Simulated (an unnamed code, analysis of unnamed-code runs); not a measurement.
# K2TiF6 (P-3m1), V_K hop (4.3 Å): attempt frequency at charge −1, part 2 of 2

Aim: the prefactor of a hop in K2TiF6 (P-3m1) (V_K hop (4.3 Å), charge −1) from the modes of the moving atom at the start and at the top of a path found beforehand. Model: a cell of 54 host atoms with 1 K taken out.

unnamed code; plane-wave PAW DFT, PBEsol; finite-difference force constants of the moving atom alone.

So far. Step 2 (Vibrations of the moving atom at the start point): The three modes are 96, 111 and 119 cm⁻¹: all real, a minimum for this atom with the others held.

### Step 3. Vibrations of the moving atom at the top of the path

The same at the top, where the mode along the path should be imaginary.

The input, qm1.top.modes/input.yaml:

```yaml
crystal:
  lattice:
    - [8.56710139, 4.94621829, 0.0]
    - [-8.56710139, 4.94621829, 0.0]
    - [0.0, 0.0, 9.27079575]
  atoms:
    - { symbol: K, position: [-0.00984499, 0.67374506, 0.34414314] }
    - { symbol: K, position: [0.50058798, 0.50061789, 0.50062795] }
[... 8 atom lines left out ...]
    - { symbol: F, position: [0.46530379, 0.6941308, 0.37928035] }
[... 3 atom lines left out ...]
    - { symbol: F, position: [0.69373595, 0.46546334, 0.37879113] }
    - { symbol: F, position: [0.15437892, 0.52690603, 0.39582714] }
    - { symbol: F, position: [0.52692625, 0.15442835, 0.39506472] }
    - { symbol: F, position: [0.83762132, 0.83774315, 0.39102134] }
[... 15 atom lines left out ...]
    - { symbol: Ti, position: [0.31077604, 0.68953764, 0.50183882] }
    - { symbol: Ti, position: [0.6896079, 0.31086072, 0.50102197] }
[... 9 atom lines left out ...]
    - { symbol: F, position: [0.16216595, 0.16214586, 0.61062864] }
[... 1 atom line left out ...]
    - { symbol: F, position: [0.84579315, 0.47329824, 0.607256] }
[... 1 atom line left out ...]
    - { symbol: F, position: [0.53491088, 0.30706731, 0.62292011] }
[... 2 atom lines left out ...]
    - { symbol: F, position: [0.30731635, 0.5347805, 0.62346032] }
    - { symbol: F, position: [0.6947255, 0.16262488, 0.61792552] }
  symmetry: { detect: false }
total_charge: -1
basis:
  ecutwfc: 420
  xc_grid: 2
hamiltonian:
  xc: pbesol
kpoints:
  mp_grid: { grid: [1, 1, 1], shift: [0.25, 0.25, 0.25] }
scf:
  occupations: { method: fixed }
  max_iter: 120
phonons:
  supercell: [1, 1, 1]
  displaced_sites: [1]
  amplitude: 0.02
```

The run is started by

```bash
dft run input.yaml --threads 4 --pin off --max-ram 14131MiB --backend cpu --events-out ev --progress --plain --runs-dir out
```

Numbers of over 12 decimals in the logs are rounded to 6 here.

What it wrote:

```text
[...]
Crystal: 53 atoms, lattice volume = 785.695 Å³
Basis set: ecut = 420 eV, 15427 PW (Γ), exchange–correlation on 144×144×128 points (8 copies of the dense FFT grid, shifted against one another)
Bands: 265, of which v1, the nominal top of the filled ones, is band 212 counted from 1 (211 counted from 0)
Symmetry: 1 space group operations
k-points: 1
[...]
SCF iter   1: F=—  HF=-60402.723756 eV  |F-HF|=—  |Δ(HF+E_count)|=         —  Δρ=1.76e-2  dr2=1.48e0  ethr=1.77e-3  ⟨swp⟩=4.0  Hψ=952  notcnv=0  defer=35
[...]
SCF iter  13: F=-60402.286646 eV  HF=-60402.286646 eV  |F-HF|=1.60e-10  |Δ(HF+E_count)|=   1.89e-9  Δρ=2.12e-7  dr2=3.93e-10  ethr=1.00e-12  ⟨swp⟩=13.0  Hψ=1358  notcnv=0
SCF 1 converged in 13 iterations: F = -60402.286646 eV  dr2 = 3.93e-10
[...]
SCF iter  11: F=-60402.284296 eV  HF=-60402.284296 eV  |F-HF|=2.18e-11  |Δ(HF+E_count)|=  3.27e-10  Δρ=1.05e-7  dr2=8.99e-11  ethr=1.00e-12  ⟨swp⟩=4.0  Hψ=801  notcnv=0
SCF 2 converged in 11 iterations: F = -60402.284296 eV  dr2 = 8.99e-11
[...]
SCF iter   7: F=-60402.284364 eV  HF=-60402.284364 eV  |F-HF|=1.46e-11  |Δ(HF+E_count)|=  1.16e-10  Δρ=6.01e-8  dr2=3.37e-11  ethr=1.00e-12  ⟨swp⟩=4.0  Hψ=769  notcnv=0
SCF 3 converged in 7 iterations: F = -60402.284364 eV  dr2 = 3.37e-11
[...]
SCF iter  11: F=-60402.286644 eV  HF=-60402.286644 eV  |F-HF|=2.18e-11  |Δ(HF+E_count)|=  2.69e-10  Δρ=7.69e-8  dr2=4.30e-11  ethr=1.00e-12  ⟨swp⟩=4.0  Hψ=778  notcnv=0
SCF 4 converged in 11 iterations: F = -60402.286644 eV  dr2 = 4.30e-11
[...]
SCF iter   8: F=-60402.286500 eV  HF=-60402.286500 eV  |F-HF|=1.46e-11  |Δ(HF+E_count)|=  1.82e-10  Δρ=4.04e-8  dr2=1.62e-11  ethr=1.00e-12  ⟨swp⟩=4.0  Hψ=748  notcnv=0
SCF 5 converged in 8 iterations: F = -60402.286500 eV  dr2 = 1.62e-11
[...]
SCF iter  11: F=-60402.286037 eV  HF=-60402.286037 eV  |F-HF|=3.64e-11  |Δ(HF+E_count)|=  1.75e-10  Δρ=8.81e-8  dr2=5.36e-11  ethr=1.00e-12  ⟨swp⟩=4.0  Hψ=775  notcnv=0
SCF 6 converged in 11 iterations: F = -60402.286037 eV  dr2 = 5.36e-11
[...]
SCF iter   7: F=-60402.286252 eV  HF=-60402.286252 eV  |F-HF|=1.60e-10  |Δ(HF+E_count)|=  5.31e-10  Δρ=8.67e-8  dr2=9.84e-11  ethr=1.00e-12  ⟨swp⟩=3.0  Hψ=831  notcnv=0
SCF 7 converged in 7 iterations: F = -60402.286252 eV  dr2 = 9.84e-11
SCF converged after 13 iterations
Free energy (F): -60402.286646 eV
[...]
Internal energy: -60402.286646 eV  (E = F + TS)
E sigma→0 (E₀):  -60402.286646 eV
Fermi energy:    1.477764 eV
[...]
--- Forces (eV/Å), atoms counted from 1 ---
  atom   1  K      0.00681664     0.00530488     0.00362359
  atom   2  K     -0.00169344     0.00358988    -0.00538625
  [... 8 atoms left out ...]
  atom  11  F      0.01055465    -0.00641599     0.00714468
  [... 3 atoms left out ...]
  atom  15  F     -0.00156378    -0.00053312     0.00363862
  atom  16  F     -0.00234826    -0.00345422    -0.00149557
  [... 1 atom left out ...]
  atom  18  F      0.00034692     0.00565094     0.00087806
  [... 15 atoms left out ...]
  atom  34  Ti     0.01698815    -0.00255735    -0.00150921
  atom  35  Ti    -0.02354655    -0.00729354     0.00324705
  [... 9 atoms left out ...]
  atom  45  F      0.00100911    -0.00575860     0.00138422
  [... 3 atoms left out ...]
  atom  49  F     -0.00453277     0.00265710    -0.00410746
  [... 2 atoms left out ...]
  atom  52  F     -0.00161597    -0.00046948    -0.00188261
  [... 1 atom left out ...]
  max |Σ_I F_I| component: 5.00e-7 eV/Å
--- Band table (eV) ---
[...]
transpose residual: 3.3e-4 eV/Å²
[...]
frequencies among the named sites at Γ of the cell (cm⁻¹): -98.84 172.54 283.84
  unstable modes among the named sites: 1
  frequencies as built, with no sum rule (cm⁻¹): -98.84 172.54 283.84
  zero-point energy: 0.028292 eV/cell   skipped modes (ω ≤ 0): 1, of them read as no rigid motion or as one in doubt: 1 (1.000e0 modes/cell left out, lowest -98.84 cm⁻¹)
[...]
```

Elapsed: 70 s, on 4 threads of Arm Neoverse V2, shared host; peak memory 1.4 GiB; 4.4 min of CPU time.

This step gave:

- free energy: -60402.2866 eV
- frequencies of moving atom: -98.84, 172.5, 283.8 cm⁻¹ (negative: imaginary)

The three modes are 99i, 173 and 284 cm⁻¹: one imaginary, a saddle of first order for this atom with the others held.

### Step 4. Attempt frequency and hop rate

Analysis of the runs above: harmonic transition-state theory from the moving atom's modes alone (Vineyard), PBEsol.

It gives:

```
attempt frequency : 0.7753 THz
```

Table of hop rate by temperature:

```
temperature (K)  hop rate (1/s)
            200         7.6e-21
            300         3.6e-10
            400          7.7e-5
            600            16.6
            800            7717
           1000           3.1e5
```

### Step 5. Summary of results

```
attempt frequency (attempt frequency and hop rate) : 0.775 THz
```

What this shows: The attempt frequency, the product of the three frequencies at the start over that of the two real ones at the top (Vineyard), is 0.8 THz. With the barrier of 1.27 eV it gives 1.7e+01 hops a second at 600 K along this one path; equivalent neighbouring sites multiply that. The host's atoms were held, though they move along the path too, so the prefactor is rough. Limits: one k-point off the zone centre stands for the whole zone.

[Logs are printed without paths, hosts, clocks, repeated set-up lines and the standing remarks that a program may print on its own settings, such as how far it seeks lower states.]

[Hosts, paths, dates, database ids (printed as entryN), source tags and the programs' standing remarks are cut or masked in the printed files.]
